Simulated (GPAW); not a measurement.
# Monolayer HfSeS: surface electronic structure, part 3 of 5

Wanted: the bands by layer, the work function or ionisation potential, and valence spectra of monolayer HfSeS. Spin–orbit coupling is left out of the bands unless a step names it.

GPAW 26.7.0; DFT, LDA, PAW datasets of GPAW, plane waves, scalar-relativistic.

So far, gap on the k-mesh (eV): step 2 (the crystal that the slab is cut from) 0.660.

**4. Bands by layer**

The main run: bands along the zone's path, the DOS and the planar potential.

File run.py:

```python
import json
import numpy as np
from ase import Atoms
from ase.parallel import paropen
from gpaw import GPAW, PW, FermiDirac, Mixer, MixerDif, setup_paths

atoms = Atoms(['Se', 'Hf', 'S'],
              cell=[[3.702041, 0.0, 0.0], [-1.85102, 3.206061, 0.0], [0.0, 0.0, 17.972498]],
              scaled_positions=[[0.333333, 0.666667, 0.581235], [-0.0, -0.0, 0.49356], [0.666667, 0.333333, 0.418967]],
              pbc=(True, True, False))
params = dict(mode=PW(420),
              xc='LDA',
              kpts={'size': (12, 12, 1), 'gamma': True},
              occupations=FermiDirac(0.02),
              nbands=-8,
              maxiter=200,
              txt='gs.txt',
              mixer=Mixer(0.05, 8, 80),
              poissonsolver={'dipolelayer': 'xy'})
atoms.calc = calc = GPAW(**params)
atoms.get_potential_energy()
ef = calc.get_fermi_level()
nk, ns = len(calc.get_ibz_k_points()), calc.get_number_of_spins()
out = dict(free=atoms.get_potential_energy(force_consistent=True), ef=ef, nel=calc.get_number_of_electrons(), cell=atoms.cell[:], frac=atoms.get_scaled_positions(wrap=False),
           eig=[[calc.get_eigenvalues(k, s) for k in range(nk)] for s in range(ns)], forces=atoms.get_forces(apply_constraint=False))
out['v'] = calc.get_electrostatic_potential().mean(axis=(0, 1))
out['site_potential'] = calc.get_atomic_electrostatic_potentials()
dos = calc.dos(shift_fermi_level=False)
e = ef + np.arange(-30, 12, 0.05)
out['e'], out['dos'] = e - ef, dos.raw_dos(e, width=0.12)
kpts = [[0.333333, 0.333333, 0.0], [0.316667, 0.316667, 0.0], [0.3, 0.3, 0.0], [0.283333, 0.283333, 0.0], ..., [0.35, 0.3, 0.0]]  # list cut here
bands = calc.fixed_density(kpts=kpts, symmetry='off', txt='bands.txt', convergence={'bands': -2})
out['band_e'] = [[bands.get_eigenvalues(k, s) for k in range(len(kpts))] for s in range(ns)]
bands.write('bands.gpw', mode='all')
with paropen('out.json', 'w') as f:
    json.dump(out, f, default=lambda a: a.tolist())
```

Started as:

```
$ OMP_NUM_THREADS=1 mpirun -n 4 gpaw python run.py > run.log
```

Numbers of over 12 decimals in the logs are rounded to 6 here.

Output:

```text
__  _  _
 | _ |_)|_||  |
 |__||  | ||/\| - 26.7.0

units:  Angstrom and eV
cores:  4
OpenMP: True

Versions:

Paths:

Git-hashes:

OMP_NUM_THREADS: 1

Environment variables:
  GPAW_CPUPY:          False
  GPAW_DEBUG:          False
  GPAW_MPI_BACKEND:    cgpaw
  GPAW_MPI_OPTIONS:    None
  GPAW_NO_C_EXTENSION: False
  GPAW_NO_GPU_MPI:     False
  GPAW_TRACE:          False
  GPAW_USE_GPUS:       False

Input parameters:
  mode=PW(ecut=420.0),
  kpts=MonkhorstPack(size=(12, 12, 1), gamma=True),
  maxiter=200,
  mixer=Pulay(name='pulay', nmaxold=8, beta=0.05, weight=80, sigma=0.015, g_ss=None),
  nbands=-8,
  occupations=Occupations(name='fermi-dirac', width=0.02, fixmagmom=False),
  poissonsolver=PoissonSolver(dipolelayer='xy'),
  xc=XC(name='LDA')

Diagonalizing LCAO Hamiltonian
Converting LCAO to pw mode

        Se

       Hf
            S

Atoms  # Å, Bohr magnetons
|   | symbol |         x |        y |         z |    initial magnetic moments |
|---|--------|-----------|----------|-----------|-----------------------------|
| 0 |     Se | -0.000002 | 2.137375 | 10.446245 | ( 0.0000,  0.0000,  0.0000) |
| 1 |     Hf |  0.000000 | 0.000000 |  8.870506 | ( 0.0000,  0.0000,  0.0000) |
| 2 |      S |  1.851023 | 1.068686 |  7.529884 | ( 0.0000,  0.0000,  0.0000) |

Unit cell  # Å
| periodic |         x |        y |         z |   lengths |     angles |
|----------|-----------|----------|-----------|-----------|------------|
|      yes |  3.702041 | 0.000000 |  0.000000 |  3.702041 |  90.000000 |
|      yes | -1.851020 | 3.206061 |  0.000000 |  3.702040 |  90.000000 |
|       no |  0.000000 | 0.000000 | 17.972498 | 17.972498 | 119.999998 |

Number of symmetries: 1
Symmetry operations  # r_c * U_cc + t_c -> r_c
|   | kind |            matrix            |
|---|------|------------------------------|
| 0 |  E   |  1, 0, 0,  0, 1, 0,  0, 0, 1 |

BZ-sampling:
  Number of BZ points: 144
  Number of IBZ points: 74

  Monkhorst-Pack size: [12, 12, 1]
  Monkhorst-Pack shift: [0.041667, 0.041667, 0.0]

K-points  # in reciprocal-cell coordinates
|     |                                coordinates |     weight |
|-----|--------------------------------------------|------------|
|   0 | ( -0.00000000,  -0.00000000,   0.00000000) | 0.00694444 |
|   1 | ( -0.00000000,   0.08333333,   0.00000000) | 0.01388889 |
|   2 | ( -0.00000000,   0.16666667,   0.00000000) | 0.01388889 |
|   3 | ( -0.00000000,   0.25000000,   0.00000000) | 0.01388889 |
|   4 | ( -0.00000000,   0.33333333,   0.00000000) | 0.01388889 |
|   5 | ( -0.00000000,   0.41666667,   0.00000000) | 0.01388889 |
|   6 | ( -0.00000000,   0.50000000,   0.00000000) | 0.00694444 |
|   7 | (  0.08333333,  -0.41666667,   0.00000000) | 0.01388889 |
|   8 | (  0.08333333,  -0.33333333,   0.00000000) | 0.01388889 |
|   9 | (  0.08333333,  -0.25000000,   0.00000000) | 0.01388889 |
| ... |                                            |            |
|  73 | (  0.50000000,   0.50000000,   0.00000000) | 0.00694444 |

Plane wave coefficients: 4186
Cutoff: 420.0 eV

Spin-components: 1 (collinear spins)
Bands:           20
Projectors:      16
Spin-degeneracy: 2
Datatype:        complex128

  Storage: CPU
  Wave functions: 98_911_360 bytes (24_727_840 per core)
  Projectors: 138_475_904 bytes (34_618_976 per core)

Parallelization:
  kpt:    4
  domain: 1
  band:   1

Density:
  Valence electrons: 24.0
  Components: 1
  Grid points: [18 18 90]
  Charge: 0.0  # |e|

Potential:
  Grid points: [18 18 90]

species:
  Se:
    name:    Selenium
    Z:       34.0
    valence: 6
    core:    28
    charge:  0.0  # [|e|]
    file:    Se.LDA.gz
    compensation charges:
      type: gauss
      rc: 0.27  # [Å]
      lmax: 2
    cutoffs:
      filter: 1.77  # [Å]
      core: 2.67  # [Å]
    projectors
    | kind |    occ | energy [eV] | rcut [Å] |
    |------|--------|-------------|----------|
    |   4s |  2.000 |     -17.472 |    0.847 |
    |   4p |  4.000 |      -6.656 |    1.005 |
    |    s |        |       9.739 |    0.847 |
    |    p |        |      20.555 |    1.005 |
    |    d |        |       0.000 |    0.847 |

    Using partial waves for Se as LCAO basis

  Hf:
    name:    Hafnium
    Z:       72.0
    valence: 12
    core:    60
    charge:  0.0  # [|e|]
    file:    Hf.LDA.gz
    compensation charges:
      type: gauss
      rc: 0.41  # [Å]
      lmax: 2
    cutoffs:
      filter: 2.36  # [Å]
      core: 4.02  # [Å]
    projectors
    | kind |    occ | energy [eV] | rcut [Å] |
    |------|--------|-------------|----------|
    |   5s |  2.000 |     -66.988 |    1.397 |
    |   6s |  2.000 |      -5.250 |    1.397 |
    |   5p |  6.000 |     -35.740 |    1.307 |
    |   6p |  0.000 |      -1.470 |    1.307 |
    |   5d |  2.000 |      -2.880 |    1.334 |
    |    d |        |      24.331 |    1.334 |

    Using partial waves for Hf as LCAO basis

  S:
    name:    Sulfur
    Z:       16.0
    valence: 6
    core:    10
    charge:  0.0  # [|e|]
    file:    S.LDA.gz
    compensation charges:
      type: gauss
      rc: 0.24  # [Å]
      lmax: 2
    cutoffs:
      filter: 1.77  # [Å]
      core: 1.66  # [Å]
    projectors
    | kind |    occ | energy [eV] | rcut [Å] |
    |------|--------|-------------|----------|
    |   3s |  2.000 |     -17.278 |    0.974 |
    |   3p |  4.000 |      -7.106 |    0.979 |
    |    s |        |       9.933 |    0.974 |
    |    p |        |      20.105 |    0.979 |
    |    d |        |       0.000 |    0.900 |

    Using partial waves for S as LCAO basis

Reference energy: -486483.086072  # eV

eigensolver:
  PPCG
  Converge bands: occupied
  niter=2

density mixing:
  Pulay-Mixer
  Linear mixing parameters: 0.05
  Old densities: 8
  Fourier metric: weight=80, sigma=0.015

occupation numbers:
  Fermi-Dirac:
    width: 0.0200  # eV

<gpaw.new.pw.poisson.DipoleLayerPWPoissonSolver object at 0x4438c6aee0c0>
xc functional:
  name: None

Initialization done in: 1.449 s

convergence criteria:
- Maximum [total energy] change in last 3 cyles: 0.0005 eV / valence electron
- Maximum integral of absolute [dens]ity change: 0.0001 electrons / valence electron
- Maximum integral of absolute [eigenst]ate change: 4e-08 eV^2 / valence electron
maximum number of iterations: 200

SCF iterations
|iter     |     time |      energy | eigst |  dens |
|---------|----------|-------------|-------|-------|
|iter:   1|       0s |  -22.063658 | -0.12 |       |
|iter:   2|       2s |  -21.912092 | -1.69 | -1.05 |
|iter:   3|       5s |  -21.418445 | -1.42 | -1.10 |
|iter:   4|       8s |  -21.382452 | -2.42 | -1.40 |
|iter:   5|      11s |  -21.362987 | -2.63 | -1.49 |
|iter:   6|      13s |  -21.362665 | -2.88 | -1.65 |
|iter:   7|      16s |  -21.363819c| -3.09 | -1.85 |
|iter:   8|      19s |  -21.359774c| -3.19 | -2.02 |
|iter:   9|      22s |  -21.359739c| -4.62 | -2.89 |
|iter:  10|      24s |  -21.359639c| -4.94 | -2.92 |
|iter:  11|      27s |  -21.359581c| -4.98 | -3.11 |
|iter:  12|      30s |  -21.359580c| -5.62 | -3.51 |
|iter:  13|      33s |  -21.359579c| -6.10 | -3.82 |
|iter:  14|      35s |  -21.359579c| -6.71 | -4.20c|
|iter:  15|      38s |  -21.359579c| -6.95 | -4.21c|
|iter:  16|      41s |  -21.359579c| -7.47c| -4.78c|

Converged in 16 steps
SCF loop duration: 43.609 s (2.726 s/step)
Energy contributions relative to reference atoms: (reference = -486483.086072)

Energy contributions:
  Kinetic:          21.758292
  Coulomb:         -23.730610
  Zero:             -0.446298
  External:          0.000000
  Xc:              -18.940964
  Entropy:          -0.000000
  Spinorbit:         0.000000
  ----------------------------
  Free energy:     -21.359579
  Extrapolated:    -21.359579

dipole moment: (-7.228872, -11.399053, -0.006038)  # |e|*Ang

Fermi level: -1.773
Eigenvalues  # (at kpt = [-0.000, -0.000, 0.000])
| band index |      eig [eV] | occ [0-2] |
|------------|---------------|-----------|
|          0 |       -64.376 |     2.000 |
|        ... |               |           |
|          4 |       -15.492 |     2.000 |
|          5 |       -14.143 |     2.000 |
|          6 |        -6.594 |     2.000 |
|          7 |        -5.231 |     2.000 |
|          8 |        -5.231 |     2.000 |
|          9 |        -3.339 |     2.000 |
|         10 |        -2.216 |     2.000 |
|         11 |        -2.216 |     2.000 |
|         12 |        -0.718 |     0.000 |
|         13 |        -0.718 |     0.000 |
|         14 |         0.064 |     0.000 |
|         15 |         2.414 |     0.000 |
|         16 |         3.216 |     0.000 |
|         17 |         3.216 |     0.000 |
|         18 |         3.264 |     0.000 |
|         19 |         3.553 |     0.000 |

Gap: 0.847 eV
Transition (v -> c):
  (s=0, k=0, n=11, [-0.00, -0.00, 0.00]) -> (s=0, k=73, n=12, [0.50, 0.50, 0.00])
Direct/indirect transitions are different
Direct gap: 1.498 eV
Transition at: (s=0, k=0, n=11, [-0.00, -0.00, 0.00])
vacuum-level: 3.813  # V
Workfunctions: 5.632, 5.540 eV (top, bottom)

Forces  # eV/Ang
|        x |        y |        z |
|----------|----------|----------|
|  0.00001 | -0.00000 |  0.01286 |  # Se   0
|  0.00000 | -0.00001 |  0.00020 |  # Hf   1
| -0.00002 |  0.00001 | -0.01324 |  # S    2

Force computation time: 0.179  # s

timing:  # [seconds]
  Total:  71.932  # ━━━━━━━━━━━━━━━━━━━━━━━━━━━━━━━━━━━━━━━━━━━━━━━━━━━━━━━━━
  Init:    1.033  # ━
  SCF:    43.609  # ━━━━━━━━━━━━━━━━━━━━━━━━━━━━━━━━━━╸
  Forces:  0.179  #

Max RSS: 295.223  # MiB
```

Run time: 74 s. Hardware: 4 MPI ranks of Arm Neoverse V1, shared host; 4.9 min of CPU time.

This step gave:

```
free energy                                                         : -21.36 eV
Fermi energy                                                        : -1.773 eV
gap on the k-mesh                                                   : 0.8471 eV
ionisation potential, upper face                                    : 6.074 eV
upper vacuum level less the lowest empty level (Kohn–Sham affinity) : 5.227 eV
ionisation potential, lower face                                    : 5.982 eV
```

A(k,E), total over k along the path and E. Zero: valence-band maximum.

Ten even steps from '0' (0.02 eV⁻¹) to '9' (3.04 eV⁻¹), each cell a mean:
```
344322555577467422342110123443
001234444422222444300000000000
011122210000000011111222211110
654432343100000124577777777666
444443212342124455421000011234
444445566544444421000000001344
000012233468886432100000023100
000000000001111112344443320000
000000000001320000000001000000
000000011247775311000000000000
000013446883237777642111100000
112432343422332421357777753211
985344324100000131011122256789
457765542111111125545666666654
124555544578887544565455544421
775455665421112355544433344577
754444333443334443441000001257
011100000001111000013321234310
000000000000000000000123210000
000000000000000000000000000000
000000000000000000000000000000
000000000000000000000000000000
```
Columns: k along the path (Å⁻¹) from 0 to 2.68; rows upwards: E (eV) from -7.26 to 5.16.

A(k,E), top over k along the path and E. Zero: valence-band maximum.

Values in eV⁻¹, 12 rows by 16 columns, each cell a mean:
```
0.18 0.20 0.21 0.34 0.39 0.51 0.41 0.51 0.33 0.23 0.18 0.08 0.07 0.12 0.21 0.18
0.14 0.07 0.08 0.15 0.11 0.05 0.04 0.05 0.08 0.14 0.18 0.11 0.05 0.07 0.10 0.14
0.20 0.22 0.20 0.18 0.20 0.20 0.17 0.19 0.26 0.24 0.11 0.03 0.02 0.03 0.11 0.19
0.04 0.08 0.13 0.17 0.21 0.21 0.17 0.19 0.16 0.12 0.07 0.04 0.04 0.12 0.13 0.05
0.02 0.02 0.02 0.03 0.04 0.08 0.32 0.16 0.06 0.06 0.10 0.13 0.14 0.06 0.02 0.02
0.03 0.05 0.17 0.34 0.50 0.77 0.58 0.75 0.66 0.56 0.33 0.16 0.14 0.07 0.04 0.03
0.55 0.47 0.51 0.45 0.42 0.21 0.21 0.17 0.32 0.23 0.46 0.65 0.67 0.70 0.53 0.55
0.45 0.60 0.50 0.41 0.21 0.11 0.13 0.12 0.13 0.40 0.40 0.35 0.35 0.39 0.58 0.45
0.48 0.36 0.34 0.32 0.25 0.16 0.09 0.12 0.22 0.27 0.28 0.29 0.29 0.28 0.30 0.47
0.13 0.16 0.10 0.04 0.05 0.12 0.15 0.14 0.08 0.05 0.12 0.17 0.15 0.17 0.18 0.14
0.01 0.01 0.01 0.01 0.01 0.01 0.01 0.01 0.01 0.01 0.01 0.03 0.05 0.04 0.02 0.01
0.01 0.01 0.01 0.01 0.00 0.00 0.00 0.00 0.00 0.00 0.01 0.01 0.01 0.01 0.01 0.01
```
Columns: k along the path (Å⁻¹) from 0 to 2.68; rows upwards: E (eV) from -7.26 to 5.16.

A(k,E), middle over k along the path and E. Zero: valence-band maximum.

Ten even steps from '_' (0.00 eV⁻¹) to '@' (1.49 eV⁻¹), each cell a mean:
```
::::::......::::::::::::..::::........::..________....::::::
______....::::::::....______....::::..______________________
____....::::..________________________....::::::::::....____
++++++++==--::::..______________..::==**##%%@@@@@@@@%%##++++
----------::..........______..::--==--::....__........::----
====--------======--::......::--::____________________::--==
________......::::--==******==--::....____________..::..____
________________________..________..::::::::........________
____________________________________________________________
______________________..__....______________________________
__________........::..______............____________________
____......__....________..____________..::::::::::....______
----::......____________________________________....::::----
....::::::......__________________......::::::::::::::::....
____......::::..::::--======--::::....::................____
::::::::::::------::..______..::::--::........____......::::
................::::::::::::::::::::::..________________....
________________________..______________....______......____
______________________________________________....__________
____________________________________________________________
____________________________________________________________
____________________________________________________________
```
Columns: k along the path (Å⁻¹) from 0 to 2.68; rows upwards: E (eV) from -7.26 to 5.16.

A(k,E), bottom over k along the path and E. Zero: valence-band maximum.

Ten even steps from '0' (0.01 eV⁻¹) to '9' (0.96 eV⁻¹), each cell a mean:
```
123212455687578422341000012321
000123445432333444300000000000
000001110000000010000000000000
321111122100000012333211122223
122332111332123332200000000111
222333444323332210000000000222
000001122233333222100000023100
000000000000000001233333310000
000000000001210000000000000000
000000001135553211000000000000
000013334552125555431110000000
012331122322222311134544432110
874222113100000021001112235678
555556542111111124556777775455
124676555678887655566667667521
676445786421112466644433345676
976566433443334433442000001269
112110000001111000014422234421
000000000000000000000123321000
000000000000000000000000000000
000000000000000000000000000000
000000000000000000000000000000
```
Columns: k along the path (Å⁻¹) from 0 to 2.68; rows upwards: E (eV) from -7.26 to 5.16.

Peaks of A(k,E) at the labelled points: for each region the eleven nearest the zero at most, each over 6 % of that point's highest, and the highest may be left out; weight and spread sum the levels within three half widths or 0.3 eV, so near peaks share levels. Peaks of the spectral function, the first 40 of 81 rows:

```
point  weight on  E (eV)  A (1/eV)  weight near the peak  rms spread of levels (eV)
    K      total   -3.96     3.288                     3                       0.22
    K      total   -3.62     2.728                     2                      0.163
    K      total   -2.08     5.347                     3                      0.071
    K      total    2.14     2.254                     1                          0
    K      total    2.92     2.607                     2                      0.161
    K      total    3.22     2.575                     2                      0.161
    K        top   -4.14     0.574                 0.236                      0.039
    K        top    -3.6     1.045                 0.474                      0.043
    K        top   -2.04     2.037                 1.086                      0.059
    K        top    2.14     0.168                 0.068                          0
    K        top    2.92     0.402                  0.34                       0.16
    K        top    3.22     0.471                  0.34                       0.16
    K     middle    -4.1     0.391                 0.225                      0.103
    K     middle   -3.94     0.401                 0.463                      0.232
    K     middle   -3.62     0.573                 0.339                      0.149
    K     middle   -2.02      0.92                 0.528                       0.08
    K     middle    2.14     1.119                 0.503                          0
    K     middle    2.92     1.139                 0.855                      0.161
    K     middle    3.22     1.077                 0.855                      0.161
    K     bottom   -3.96     1.615                 1.059                      0.138
    K     bottom   -2.12     1.653                 0.842                      0.048
    K     bottom    2.14      0.43                 0.192                          0
    K     bottom    2.92     0.376                 0.303                       0.16
    K     bottom    3.22      0.42                 0.303                       0.16
    Γ      total   -4.38     2.188                     1                          0
    Γ      total   -3.02     4.301                     2                          0
    Γ      total   -1.12     2.246                     1                          0
    Γ      total       0      4.35                     2                          0
    Γ      total     1.5     4.382                     2                          0
    Γ      total    2.28     2.316                     1                          0
    Γ      total    4.62     2.286                     1                          0
    Γ        top   -4.38     0.453                 0.209                          0
    Γ        top   -3.02     0.395                 0.179                          0
    Γ        top   -1.12     0.754                 0.337                          0
    Γ        top       0     1.891                 0.882                          0
    Γ        top     1.5     0.303                 0.124                          0
    Γ        top    2.28     0.462                 0.206                          0
    Γ        top    4.62     0.705                 0.311                          0
    Γ     middle   -4.38     0.752                 0.347                          0
    Γ     middle   -3.02     1.141                 0.531                          0
```

From the valence-band maximum. Table of planar mean, electrostatic potential by z:

z (Å), planar mean, electrostatic potential (eV) and a bar from the least value:
```
        0        6.0 ##############################
        1        6.0 ##############################
        2        6.0 ##############################
        3        6.0 ##############################
        4        6.0 ##############################
        5        6.0 ##############################
        6        5.7 #############################
        7       -1.1 ####################
        8       -7.6 ###########
        9      -15.4 
       10       -7.3 ###########
       11       -1.8 ###################
       12        5.7 #############################
       13        6.1 ##############################
       14        6.1 ##############################
       15        6.1 ##############################
       16        6.1 ##############################
       17        6.1 ##############################
```

(Part 3 of 5 ends here.)

[Logs are printed without paths, hosts, clocks, repeated set-up lines and the standing remarks that a program may print on its own settings, such as how far it seeks lower states.]

[Hosts, paths, dates, database ids (printed as entryN), source tags and the programs' standing remarks are cut or masked in the printed files.]

[Maps of the electrostatic potential energy from the unnamed code leave out the sawtooth potential of an applied field or a dipole correction, so their vacuum need not be flat; work functions include it.]
